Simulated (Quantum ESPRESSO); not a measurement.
# CrBr2: magnetocrystalline anisotropy

Wanted: the anisotropy energy of CrBr2 and its cost.

Program: Quantum ESPRESSO 7.5. Level of theory: PBE; plane waves with PseudoDojo 0.4.1 SR PBE standard potentials, then spin–orbit coupling on the fully relativistic files of the same set. Results are calculated unless marked as measured.

## 1. Set-up

The structure is monoclinic, space group C2/m (No. 12). The conventional cell has a = 7.489 Å, b = 3.662 Å, c = 6.507 Å, α = 90.00°, β = 96.41°, γ = 90.00°. Nearest to Cr lie 6 Br at 2.55 to 3.20 Å. Nearest to Br lie 3 Cr at 2.55 to 3.20 Å. Farther neighbours and most contacts between anions are not listed.

The cell comes from Materials Project 2023-11-01, a database of computed structures, and need not be the stable phase.

## 2. Collinear run on scalar-relativistic files

File pw.in:

```
&CONTROL
  calculation = 'scf'
  prefix = 'pwscf'
  outdir = './tmp'
  pseudo_dir = './pseudo'
  disk_io = 'low'
/
&SYSTEM
  ibrav = 0
  celldm(1) = 8
  nat = 3
  ntyp = 2
  ecutwfc = 80
  nbnd = 23
  occupations = 'smearing'
  smearing = 'fd'
  degauss = 0.00734986
  nspin = 2
  starting_magnetization(1) = 0.2143
  starting_magnetization(2) = 0
/
&ELECTRONS
  conv_thr = 6d-11
  electron_maxstep = 150
  mixing_beta = 0.3
/
ATOMIC_SPECIES
Cr     51.9961 Cr.upf
Br     79.9040 Br.upf
CELL_PARAMETERS alat
   0.8845498546720   -0.4325240586408    0.0000000000000
   0.8845498546720    0.4325240586408    0.0000000000000
  -0.1716927205632    0.0000000000000    1.5273583845774
ATOMIC_POSITIONS crystal
Cr      0.0000000000    0.0000000000    0.0000000000
Br      0.6457740000    0.6457740000    0.2332280000
Br      0.3542260000    0.3542260000    0.7667720000
K_POINTS automatic
6 6 6 0 0 0
```

The run is started by

```sh
OMP_NUM_THREADS=1 mpirun -n 4 pw.x -nk 4 -in pw.in > pw.out
```

Log:

```text
Program PWSCF v.7.5 starts

     Message from routine setup:
     using ibrav=0 with symmetry is DISCOURAGED, use correct ibrav instead

     K-points division:     npool     =       4
     Subspace diagonalization in iterative solution of the eigenvalue problem:

     G-vector sticks info
     --------------------
     sticks:   dense  smooth     PW     G-vecs:    dense   smooth      PW
     Sum        1247    1247    371                57901    57901    9359

     Using Slab Decomposition

     bravais-lattice index     =            0
     lattice parameter (alat)  =       8.0000  a.u.
     unit-cell volume          =     598.3751 (a.u.)^3
     number of atoms/cell      =            3
     number of atomic types    =            2
     number of electrons       =        28.00
     number of Kohn-Sham states=           23
     kinetic-energy cutoff     =      80.0000  Ry
     charge density cutoff     =     320.0000  Ry
     scf convergence threshold =      6.0E-11
     mixing beta               =       0.3000
     number of iterations used =            8  plain     mixing
     Exchange-correlation= PBE
                           (   1   4   3   4   0   0   0)

     celldm(1)=   8.000000  celldm(2)=   0.000000  celldm(3)=   0.000000
     celldm(4)=   0.000000  celldm(5)=   0.000000  celldm(6)=   0.000000

     crystal axes: (cart. coord. in units of alat)
               a(1) = (   0.884550  -0.432524   0.000000 )
               a(2) = (   0.884550   0.432524   0.000000 )
               a(3) = (  -0.171693   0.000000   1.527358 )

     reciprocal axes: (cart. coord. in units 2 pi/alat)
               b(1) = (  0.565259 -1.156005  0.063542 )
               b(2) = (  0.565259  1.156005  0.063542 )
               b(3) = ( -0.000000  0.000000  0.654725 )

     PseudoPot. # 1 for Cr read from file:
     Cr.upf
     Pseudo is Norm-conserving + core correction, Zval = 14.0
     Generated using ONCVPSP code by D. R. Hamann
     Using radial grid of 1638 points,  6 beta functions with:
                l(1) =   0
                l(2) =   0
                l(3) =   1
                l(4) =   1
                l(5) =   2
                l(6) =   2

     PseudoPot. # 2 for Br read from file:
     Br.upf
     Pseudo is Norm-conserving + core correction, Zval =  7.0
     Generated using ONCVPSP code by D. R. Hamann
     Using radial grid of 1098 points,  6 beta functions with:
                l(1) =   0
                l(2) =   0
                l(3) =   1
                l(4) =   1
                l(5) =   2
                l(6) =   2

     atomic species   valence    mass     pseudopotential
     Cr               14.00    51.99610     Cr( 1.00)
     Br                7.00    79.90400     Br( 1.00)

     Starting magnetic structure
     atomic species   magnetization
     Cr              0.214
     Br              0.000

      4 Sym. Ops., with inversion, found

   Cartesian axes

     site n.     atom                  positions (alat units)
         1        Cr     tau(   1) = (   0.0000000   0.0000000   0.0000000  )
         2        Br     tau(   2) = (   1.1023950   0.0000000   0.3562227  )
         3        Br     tau(   3) = (   0.4950119   0.0000000   1.1711356  )

     number of k points=    68  Fermi-Dirac smearing, width (Ry)=  0.0073
                       cart. coord. in units 2pi/alat
        k(    1) = (   0.0000000   0.0000000   0.0000000), wk =   0.0046296
        k(    2) = (   0.0000000   0.0000000   0.1091209), wk =   0.0092593
        k(    3) = (   0.0000000   0.0000000   0.2182417), wk =   0.0092593
        k(    4) = (   0.0000000   0.0000000  -0.3273626), wk =   0.0046296
        k(    5) = (   0.0942099   0.1926675   0.0105903), wk =   0.0185185
        [... 63 further k-points ...]

     Dense  grid:    57901 G-vectors     FFT dimensions: (  45,  45,  72)

     Generating pointlists ...
     new r_m :   0.2480 (alat units)  1.9839 (a.u.) for type    1
     new r_m :   0.2480 (alat units)  1.9839 (a.u.) for type    2

     Initial potential from superposition of free atoms

     starting charge      27.9985, renormalised to      28.0000
     Starting wfcs are   18 randomized atomic wfcs +    5 random wfcs

     Self-consistent Calculation

     iteration #  1     ecut=    80.00 Ry     beta= 0.30
     Davidson diagonalization with overlap
     ethr =  1.00E-02,  avg # of iterations =  5.9

     Threshold (ethr) on eigenvalues was too large:
     Diagonalizing with lowered threshold

     Davidson diagonalization with overlap
     ethr =  8.69E-04,  avg # of iterations =  1.2

     total energy              =    -241.02149301 Ry
     estimated scf accuracy    <       0.24292426 Ry

     total magnetization       =     4.00 Bohr mag/cell
     absolute magnetization    =     4.03 Bohr mag/cell

     iteration #  2     ecut=    80.00 Ry     beta= 0.30
     Davidson diagonalization with overlap
     ethr =  8.68E-04,  avg # of iterations =  1.9

     total energy              =    -241.07446060 Ry
     estimated scf accuracy    <       0.05069611 Ry

     total magnetization       =     4.00 Bohr mag/cell
     absolute magnetization    =     4.14 Bohr mag/cell

     iteration #  3     ecut=    80.00 Ry     beta= 0.30
     Davidson diagonalization with overlap
     ethr =  1.81E-04,  avg # of iterations =  3.1

     total energy              =    -241.09098806 Ry
     estimated scf accuracy    <       0.01669627 Ry

     total magnetization       =     4.00 Bohr mag/cell
     absolute magnetization    =     4.13 Bohr mag/cell

     [... further iterations left out ...]

     iteration # 11     ecut=    80.00 Ry     beta= 0.30
     Davidson diagonalization with overlap
     ethr =  1.13E-10,  avg # of iterations =  2.0

     total energy              =    -241.09510970 Ry
     estimated scf accuracy    <          2.1E-09 Ry

     total magnetization       =     4.00 Bohr mag/cell
     absolute magnetization    =     4.21 Bohr mag/cell

     iteration # 12     ecut=    80.00 Ry     beta= 0.30
     Davidson diagonalization with overlap
     ethr =  7.48E-12,  avg # of iterations =  2.5

     total energy              =    -241.09510970 Ry
     estimated scf accuracy    <          1.0E-10 Ry

     total magnetization       =     4.00 Bohr mag/cell
     absolute magnetization    =     4.21 Bohr mag/cell

     iteration # 13     ecut=    80.00 Ry     beta= 0.30
     Davidson diagonalization with overlap
     ethr =  3.70E-13,  avg # of iterations =  2.6

     total energy              =    -241.09510970 Ry
     estimated scf accuracy    <          6.4E-11 Ry

     total magnetization       =     4.00 Bohr mag/cell
     absolute magnetization    =     4.21 Bohr mag/cell

     iteration # 14     ecut=    80.00 Ry     beta= 0.30
     Davidson diagonalization with overlap
     ethr =  2.30E-13,  avg # of iterations =  2.2

     Magnetic moment per site  (integrated on atomic sphere of radius R)
     atom   1 (R=0.248)  charge= 12.1027  magn=  3.5260
     atom   2 (R=0.248)  charge=  4.8484  magn= -0.0213
     atom   3 (R=0.248)  charge=  4.8484  magn= -0.0213

     End of self-consistent calculation

     Number of k-points >= 100: set verbosity='high' to print the bands.

     the Fermi energy is     4.9636 ev

!    total energy              =    -241.09510970 Ry
     estimated scf accuracy    <          1.7E-11 Ry
     smearing contrib. (-TS)   =      -0.00071277 Ry
     internal energy E=F+TS    =    -241.09439694 Ry

     The total energy is F=E-TS. E is the sum of the following terms:
     one-electron contribution =    -172.13034114 Ry
     hartree contribution      =      93.25835943 Ry
     xc contribution           =     -47.31931543 Ry
     ewald contribution        =    -114.90309980 Ry

     total magnetization       =     4.00 Bohr mag/cell
     absolute magnetization    =     4.21 Bohr mag/cell

     convergence has been achieved in  14 iterations

=------------------------------------------------------------------------------=
   JOB DONE.
=------------------------------------------------------------------------------=
```

The job ended after 2.4 min (4 MPI ranks of Arm Neoverse V1, shared host; peak memory 0.75 GiB; 9.5 min of CPU time).

Spin moment in the atom's sphere by atom:

| atom | spin moment in the atom's sphere (μB) |
| --- | --- |
| Cr1 | 3.53 |
| Br2 | -0.02 |
| Br3 | -0.02 |

This step gave:

```yaml
smearing_term_ts: 0.009698 eV
magnetization: 4 μB
absolute_magnetization: 4.213 μB
final_state: ferromagnetic
```

## 3. One pass along [001] on 8×8×8

Each pass runs in a folder of its own that holds a copy of a collinear save from that input. The collinear spin density is turned to the axis, and its potential is diagonalised once with spin–orbit coupling on fully relativistic PseudoDojo files; the sums over occupied states, with the smearing term, are then compared.

File pass.in:

```
&CONTROL
  calculation = 'nscf'
  prefix = 'pwscf'
  outdir = './tmp'
  pseudo_dir = './pseudo_fr'
  disk_io = 'low'
/
&SYSTEM
  ibrav = 0
  celldm(1) = 8
  nat = 3
  ntyp = 2
  ecutwfc = 80
  nbnd = 42
  occupations = 'smearing'
  smearing = 'fd'
  degauss = 0.00734986
  noncolin = .true.
  lspinorb = .true.
  lforcet = .true.
  starting_magnetization(1) = 0.2143
  angle1(1) = 6.4138
  angle2(1) = 180
  starting_magnetization(2) = 0
  angle1(2) = 6.4138
  angle2(2) = 180
/
&ELECTRONS
  conv_thr = 6d-11
  electron_maxstep = 150
  mixing_beta = 0.3
  startingpot = 'file'
  startingwfc = 'random'
  diago_thr_init = 1d-09
  diago_full_acc = .true.
/
ATOMIC_SPECIES
Cr     51.9961 Cr.upf
Br     79.9040 Br.upf
CELL_PARAMETERS alat
   0.8845498546720   -0.4325240586408    0.0000000000000
   0.8845498546720    0.4325240586408    0.0000000000000
  -0.1716927205632    0.0000000000000    1.5273583845774
ATOMIC_POSITIONS crystal
Cr      0.0000000000    0.0000000000    0.0000000000
Br      0.6457740000    0.6457740000    0.2332280000
Br      0.3542260000    0.3542260000    0.7667720000
K_POINTS automatic
8 8 8 0 0 0
```

The run is started by

```sh
OMP_NUM_THREADS=1 mpirun -n 4 pw.x -nk 4 -in pass.in > pass.out
```

Log:

```text
[banner, memory and clock lines left out]
Program PWSCF v.7.5 starts

     Fixed quantization axis for GGA:    -0.111708    0.000000    0.993741
     Message from routine setup:
     using ibrav=0 with symmetry is DISCOURAGED, use correct ibrav instead

     bravais-lattice index     =            0
     lattice parameter (alat)  =       8.0000  a.u.
     unit-cell volume          =     598.3751 (a.u.)^3
     number of atoms/cell      =            3
     number of atomic types    =            2
     number of electrons       =        28.00
     number of Kohn-Sham states=           42
     kinetic-energy cutoff     =      80.0000  Ry
     charge density cutoff     =     320.0000  Ry
     Exchange-correlation= PBE
                           (   1   4   3   4   0   0   0)
     Noncollinear calculation with spin-orbit

     [... lines left out ...]
     PseudoPot. # 1 for Cr read from file:
     Cr.upf
     Pseudo is Norm-conserving + core correction, Zval = 14.0

     PseudoPot. # 2 for Br read from file:
     Br.upf
     Pseudo is Norm-conserving + core correction, Zval =  7.0

     atomic species   valence    mass     pseudopotential
     Cr               14.00    51.99610     Cr( 1.00)
     Br                7.00    79.90400     Br( 1.00)

      4 Sym. Ops., with inversion, found

   Cartesian axes

     site n.     atom                  positions (alat units)
         1        Cr     tau(   1) = (   0.0000000   0.0000000   0.0000000  )
         2        Br     tau(   2) = (   1.1023950   0.0000000   0.3562227  )
         3        Br     tau(   3) = (   0.4950119   0.0000000   1.1711356  )

     number of k points=   150  Fermi-Dirac smearing, width (Ry)=  0.0073

     Number of k-points >= 100: set verbosity='high' to print them.

     Dense  grid:    57901 G-vectors     FFT dimensions: (  45,  45,  72)

     Generating pointlists ...
     new r_m :   0.2480 (alat units)  1.9839 (a.u.) for type    1
     new r_m :   0.2480 (alat units)  1.9839 (a.u.) for type    2
     Message from routine read_rhog:
     some spin components not found

 -----------
Spin angles Theta, Phi (degree) =   6.4138180.0000
 -----------

     The potential is recalculated from file :
     [... lines left out ...]
     Starting wfcs are random

     Band Structure Calculation
     Davidson diagonalization with overlap

     ethr =  1.00E-09,  avg # of iterations = 56.5

     End of band structure calculation

     Number of k-points >= 100: set verbosity='high' to print the bands.

     the Fermi energy is     4.9657 ev
     (compare with:     4.9636 eV, computed in scf)
```

Elapsed: 9.3 min, on 4 MPI ranks; peak memory 1.8 GiB; 37 min of CPU time.

## 4. One pass along [100] on 8×8×8

pass.in, as its differences from that of step 3:

```diff
@@ -21,7 +21,7 @@
   starting_magnetization(1) = 0.2143
-  angle1(1) = 6.4138
-  angle2(1) = 180
+  angle1(1) = 90
+  angle2(1) = 0
   starting_magnetization(2) = 0
-  angle1(2) = 6.4138
-  angle2(2) = 180
+  angle1(2) = 90
+  angle2(2) = 0
 /
```

Log:

```text
     [... lines left out ...]
Program PWSCF v.7.5 starts
     [... lines left out ...]
     number of atoms/cell      =            3
     [... lines left out ...]
     number of electrons       =        28.00
     number of Kohn-Sham states=           42
     kinetic-energy cutoff     =      80.0000  Ry
     charge density cutoff     =     320.0000  Ry
     [... lines left out ...]
     Noncollinear calculation with spin-orbit
     [... lines left out ...]
      4 Sym. Ops., with inversion, found
     [... lines left out ...]
     number of k points=   150  Fermi-Dirac smearing, width (Ry)=  0.0073
     [... lines left out ...]
Spin angles Theta, Phi (degree) =  90.0000  0.0000
     [... lines left out ...]
     the Fermi energy is     4.9656 ev
     (compare with:     4.9636 eV, computed in scf)
```

Elapsed: 9.2 min, on 4 MPI ranks; peak memory 1.8 GiB; 37 min of CPU time.

## 5. One pass along [010] on 8×8×8

pass.in, as its differences from that of step 4:

```diff
@@ -22,6 +22,6 @@
   angle1(1) = 90
-  angle2(1) = 0
+  angle2(1) = 90
   starting_magnetization(2) = 0
   angle1(2) = 90
-  angle2(2) = 0
+  angle2(2) = 90
 /
```

Log:

```text
     [... lines left out ...]
Program PWSCF v.7.5 starts
     [... lines left out ...]
     number of atoms/cell      =            3
     [... lines left out ...]
     number of electrons       =        28.00
     number of Kohn-Sham states=           42
     kinetic-energy cutoff     =      80.0000  Ry
     charge density cutoff     =     320.0000  Ry
     [... lines left out ...]
     Noncollinear calculation with spin-orbit
     [... lines left out ...]
      4 Sym. Ops., with inversion, found
     [... lines left out ...]
     number of k points=   150  Fermi-Dirac smearing, width (Ry)=  0.0073
     [... lines left out ...]
Spin angles Theta, Phi (degree) =  90.0000 90.0000
     [... lines left out ...]
     the Fermi energy is     4.9659 ev
     (compare with:     4.9636 eV, computed in scf)
```

Wall time 9.2 min (4 MPI ranks); peak memory 1.8 GiB.

## 6. The smearing term

The sum of energies times occupations is what pw.x prints as eband (for fewer than 100 k points). With Fermi–Dirac smearing the quantity to compare holds −TS as well, computed here from the energies and weights in the run's XML file (meV a cell, from the first axis, mesh 8×8×8):

```
 axis  plain sum      −TS  free energy
[001]     0.0000   0.0000       0.0000
[100]     0.0184  -0.0013       0.0171
[010]     0.1081  -0.0089       0.0992
```

## 7. Anisotropy

A pass yields neither state nor moment: for the force theorem these columns are the collinear run's. Anisotropy, by row:

```
          way   mesh   axis          state  energy less the first axis' (meV a primitive cell)  largest spin moment (μB)  CPU time (s)
force theorem  8x8x8  [001]  ferromagnetic                                                   0                     3.526          2231
force theorem  8x8x8  [100]  ferromagnetic                                             0.01714                     3.526          2207
force theorem  8x8x8  [010]  ferromagnetic                                             0.09921                     3.526          2198
```

## 8. What came out

| Item | Value |
| --- | --- |
| state | ferromagnetic |
| largest spin moment | 3.53 μB |
| easy axis of those tried, on this mesh | not resolved |
| energy along [100] less [001] (force theorem) | 0.0171 meV a primitive cell, 0.031 MJ/m³ |

What this shows: On 8×8×8, leaving out the smearing term would shift a difference by 0.0089 meV, against 0.099 meV for the largest. Differences this small usually change with the mesh, so the easy axis is taken as not resolved. One mesh cannot show that the size is converged, and with itinerant moments even the sign can change with the mesh. At this low symmetry the easy direction need not be one of these axes. Shape anisotropy is not included. The moments were started parallel in the primitive cell; if the crystal orders otherwise, its anisotropy is another. Energies are free energies at an electronic temperature of 1160 K, which lowers moments and differences where the moments are itinerant. No Hubbard term acts here. In such compounds local and semilocal functionals without one often delocalise the d electrons, and can shrink or lose moments and miss the size, sign and order of the couplings. The cutoff lies under the 94 Ry that these files are usually run at.

[Logs and program files are shortened in this print: banners, set-up blocks, solver, clock and traceback lines can be left out without a mark of their own.]

[Logs are printed without paths, hosts, clocks, repeated set-up lines and the standing remarks that a program may print on its own settings, such as how far it seeks lower states.]

[Hosts, paths, dates, database ids (printed as entryN), source tags and the programs' standing remarks are cut or masked in the printed files.]

[Where a cell is said to come from a database of computed structures, the database is the Materials Project.]
